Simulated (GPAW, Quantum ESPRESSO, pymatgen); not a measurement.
## MnSi (Brownleeite): is the PBE cell converged?

A determination of MnSi (Brownleeite) (doi:10.1017/S0885715600017504, 1991; from the Crystallography Open Database) has the symmetry P2_13 by its coordinates and, in the standard setting, a = 4.5559 Å; the temperature isn't stated. Of 2 other database entries left by a screen for date, conditions and known doubts (one for each paper, copies merged, outliers from papers on other subjects dropped), 2 agree within 0.3 % on the edges; their volumes differ by -0.5 to +0.1 %. An edge of 4.5598 Å at 298 K is reported in arxiv:cond-mat/0702460. The calculations give a static lattice, without the thermal and zero-point expansion that the measured cell holds, so a cell somewhat smaller than measured can be the better one. Before PBE is judged against this, how far do numerical settings move its result?

Method: plane-wave DFT, scalar-relativistic, without spin-orbit coupling; levels PBE, program as each step says, in Quantum ESPRESSO 7.5.

Report form: the programs' logs are mostly left out.

## 1. Starting point

It takes space group P2_13 (No. 198, cubic). The conventional cell has a = 4.556 Å, b = 4.556 Å, c = 4.556 Å, α = 90.00°, β = 90.00°, γ = 90.00°. Nearest to Mn lie 7 Si at 2.30 to 2.52 Å. Nearest to Si lie 7 Mn at 2.30 to 2.52 Å. Farther neighbours are not listed.

## 2. PBE, the base run (Quantum ESPRESSO, GBRV 1.5 ultrasoft)

PBE is the base level; it sets the cell against which the other runs are read. The cutoff is 544 eV.

Contents of pw.in:

```
&control
  calculation = 'vc-relax'
  pseudo_dir = './'
  outdir = './tmp'
  disk_io = 'none'
  tstress = .true.
  tprnfor = .true.
  forc_conv_thr = 3.89e-04
  etot_conv_thr = 1.0e-4
  nstep = 60
/
&system
  ibrav = 0
  nat = 8
  ntyp = 2
  ecutwfc = 40
  ecutrho = 240
  occupations = 'smearing'
  smearing = 'fd'
  degauss = 0.00367
  nspin = 2
  starting_magnetization(1) = 0.60
/
&electrons
  conv_thr = 4.0e-08
  mixing_beta = 0.4
  electron_maxstep = 120
/
&ions
/
&cell
  press_conv_thr = 0.15
/
ATOMIC_SPECIES
  Mn 54.938 mn_pbe_v1.5.uspp.F.UPF
  Si 28.085 si_pbe_v1.uspp.F.UPF
CELL_PARAMETERS angstrom
  4.55590000 0.00000000 0.00000000
  0.00000000 4.55590000 0.00000000
  0.00000000 0.00000000 4.55590000
ATOMIC_POSITIONS crystal
  Mn 0.13950000 0.13950000 0.13950000
  Mn 0.36050000 0.86050000 0.63950000
  Mn 0.63950000 0.36050000 0.86050000
  Mn 0.86050000 0.63950000 0.36050000
  Si 0.84740000 0.84740000 0.84740000
  Si 0.65260000 0.15260000 0.34740000
  Si 0.34740000 0.65260000 0.15260000
  Si 0.15260000 0.34740000 0.65260000
K_POINTS automatic
  7 7 7 0 0 0
```

Launch:

```sh
OMP_NUM_THREADS=1 mpirun -n 8 pw.x -nk 8 -in pw.in > pw.x.log
```

It took 2.4 min on 8 MPI ranks of Arm Neoverse V2, shared host; peak memory 0.93 GiB; 19 min of CPU time.

Relaxation path:

```
step  energy less that of the first step (eV)  largest force (eV/Å)  volume (Å³)
   1                                   0.0000                0.4096        94.56
   2                                  -0.0606                0.2092        91.86
   3                                  -0.0663                0.1397        91.93
   4                                  -0.0701                0.0632        91.99
   5                                  -0.0714                0.0008        92.21
   6                                  -0.0714                0.0006        92.20
   7                                  -0.0710                0.0006        92.20
```

| conventional cell, symmetrised | before | after | change |
| --- | --- | --- | --- |
| a (Å) | 4.556 | 4.518 | -0.8 % |
| b (Å) | 4.556 | 4.518 | -0.8 % |
| c (Å) | 4.556 | 4.518 | -0.8 % |
| volume (Å³/atom) | 11.82 | 11.52 | -2.5 % |

The atoms that moved most (Å, as changes of fractional coordinates times the final cell):

| atom | dx | dy | dz | length |
| --- | --- | --- | --- | --- |
| Mn1 | -0.014 | -0.014 | -0.014 | 0.023 |
| Mn2 | 0.014 | 0.014 | -0.014 | 0.023 |
| Mn3 | -0.014 | 0.014 | 0.014 | 0.023 |
| Mn4 | 0.014 | -0.014 | 0.014 | 0.023 |
| Si5 | -0.010 | -0.010 | -0.010 | 0.017 |
| Si6 | 0.010 | 0.010 | -0.010 | 0.017 |
| Si7 | -0.010 | 0.010 | 0.010 | 0.017 |
| Si8 | 0.010 | -0.010 | 0.010 | 0.017 |

The relaxed structure:

```xyz
8
Lattice="4.5176 0.0000 0.0000 0.0000 4.5176 0.0000 0.0000 0.0000 4.5176" Properties=species:S:1:pos:R:3 pbc="T T T"
Mn    0.6167    0.6167    0.6167
Mn    1.6421    3.9009    2.8755
Mn    2.8755    1.6421    3.9009
Mn    3.9009    2.8755    1.6421
Si    3.8182    3.8182    3.8182
Si    2.9581    0.6993    1.5594
Si    1.5594    2.9581    0.6993
Si    0.6993    1.5594    2.9581
```

Quantum ESPRESSO ends a cell relaxation with one calculation on a basis chosen anew, whose energy isn't comparable with those of the walk. The program keeps the symmetry of the start, so no distortion to lower symmetry was tested.

Conventional cell: a = 4.5176 Å (-0.84 %); volume 11.525 Å³ an atom; total moment 3.93 μB a primitive cell.

PBE: volume error -2.5 %.

## 3. PBE, k-mesh 4×4×4

This run takes the base input with another k-mesh, to see whether the cell has converged in Brillouin-zone sampling.

Edit pw.in of step 2 so:

```diff
@@ -50,2 +50,2 @@
 K_POINTS automatic
-  7 7 7 0 0 0
+  4 4 4 0 0 0
```

The job ended after 72 s (8 MPI ranks; peak memory 0.88 GiB; 9.6 min of CPU time).

Conventional cell: a = 4.5181 Å (-0.83 %); volume 11.529 Å³ an atom; total moment 3.98 μB a primitive cell.

PBE, k-mesh 4×4×4: volume error -2.5 %, against -2.5 % for PBE; the edges move by 0.01 % at most.

## 4. PBE, cutoff 735 eV

This run takes the base input with another plane-wave cutoff, for wavefunctions and density alike. Stress converges more slowly with the basis than energy does, so cells feel a low cutoff first.

Edit pw.in of step 3 so:

```diff
@@ -15,4 +15,4 @@
   ntyp = 2
-  ecutwfc = 40
-  ecutrho = 240
+  ecutwfc = 54
+  ecutrho = 324
   occupations = 'smearing'
@@ -50,2 +50,2 @@
 K_POINTS automatic
-  4 4 4 0 0 0
+  7 7 7 0 0 0
```

The job ended after 4.1 min (8 MPI ranks; peak memory 1.1 GiB; 33 min of CPU time).

Conventional cell: a = 4.5179 Å (-0.84 %); volume 11.527 Å³ an atom; total moment 3.93 μB a primitive cell.

PBE, cutoff 735 eV: volume error -2.5 %, against -2.5 % for PBE; the edges move by 0.01 % at most.

## 5. PBE, k-mesh 5×5×5

Edit pw.in of step 4 so:

```diff
@@ -15,4 +15,4 @@
   ntyp = 2
-  ecutwfc = 54
-  ecutrho = 324
+  ecutwfc = 40
+  ecutrho = 240
   occupations = 'smearing'
@@ -50,2 +50,2 @@
 K_POINTS automatic
-  7 7 7 0 0 0
+  5 5 5 0 0 0
```

The job ended after 72 s (8 MPI ranks; peak memory 0.88 GiB).

Conventional cell: a = 4.5164 Å (-0.87 %); volume 11.516 Å³ an atom; total moment 3.86 μB a primitive cell.

PBE, k-mesh 5×5×5: volume error -2.6 %, against -2.5 % for PBE; the edges move by 0.02 % at most.

## 6. PBE (QE, PseudoDojo)

Quantum ESPRESSO runs PBE again with another set of potentials, PseudoDojo 0.4.1 norm-conserving, and a cutoff of 1143 eV that wasn't tested.

Edit pw.in of step 5 so:

```diff
@@ -15,4 +15,4 @@
   ntyp = 2
-  ecutwfc = 40
-  ecutrho = 240
+  ecutwfc = 84
+  ecutrho = 336
   occupations = 'smearing'
@@ -34,4 +34,4 @@
 ATOMIC_SPECIES
-  Mn 54.938 mn_pbe_v1.5.uspp.F.UPF
-  Si 28.085 si_pbe_v1.uspp.F.UPF
+  Mn 54.938 Mn.upf
+  Si 28.085 Si.upf
 CELL_PARAMETERS angstrom
@@ -50,2 +50,2 @@
 K_POINTS automatic
-  5 5 5 0 0 0
+  7 7 7 0 0 0
```

Wall time 6.5 min (8 MPI ranks); peak memory 1.4 GiB.

Conventional cell: a = 4.5125 Å (-0.95 %); volume 11.486 Å³ an atom; total moment 3.98 μB a primitive cell.

The last calculation, on a fresh basis, leaves -0.47 GPa. That residue limits the comparison, and a cutoff test may show a larger error.

PBE (QE, PseudoDojo): volume error -2.8 %, against -2.5 % for PBE; the edges move by 0.11 % at most.

## 7. All runs together

| run | Δa (%) | ΔV (%) | largest atom shift from the start (Å) | wall time |
| --- | --- | --- | --- | --- |
| PBE | -0.84 | -2.5 | 0.023 | 2.4 min |
| PBE, k-mesh 4×4×4 | -0.83 | -2.5 | 0.023 | 72 s |
| PBE, cutoff 735 eV | -0.84 | -2.5 | 0.024 | 4.1 min |
| PBE, k-mesh 5×5×5 | -0.87 | -2.6 | 0.024 | 72 s |
| PBE (QE, PseudoDojo) | -0.95 | -2.8 | 0.022 | 6.5 min |

Shifts are changes of fractional coordinates times the final cell. Quantum ESPRESSO times are on 8 MPI ranks of Arm Neoverse V2, shared host.

## 8. What came out

```
measured volume                  : 11.820 Å³ an atom
PBE, base settings               : 11.525 Å³ an atom (-2.5 %)
range over the runs of the table : -2.8 to -2.5 %
```

**Reading.** Among the runs of the table, settings and potentials move the PBE volume by 0.3 points at most (PBE (QE, PseudoDojo)) and single edges by 0.11 %, against a volume error of -2.5 % in the base run. A higher cutoff moves no edge by more than 0.01 %; the mesh wasn't tightened in the runs shown. With other potentials the volume differs by -0.3 points (PBE (QE, PseudoDojo)); their own cutoffs and meshes weren't tested, so this compares set-ups and not programs. Thermal and zero-point motion add to the measured volume, from a few tenths of a percent in stiff or open networks to a few percent in soft salts, soft metals and crystals of the lightest elements. A static lattice lacks it, so the fair target lies below the measured volume, by an amount that wasn't calculated. The other entries differ from the reference by up to 0.5 % in volume. All magnetic runs start ferromagnetic and no other order was tried. Where the real compound is an antiferromagnet or a paramagnet, as most 3d oxides, halides and chalcogenides are, the errors mix the functional with the wrong order and are no fair test of it. The series held 12 more runs that this account leaves out, of which 2 used unsound settings on purpose and 3 others didn't finish. Their results may lie outside the ranges given here.

[Logs are printed without paths, hosts, clocks, repeated set-up lines and the standing remarks that a program may print on its own settings, such as how far it seeks lower states.]

[Hosts, paths, dates, database ids (printed as entryN), source tags and the programs' standing remarks are cut or masked in the printed files.]

[Quantum ESPRESSO's closing line is left out.]
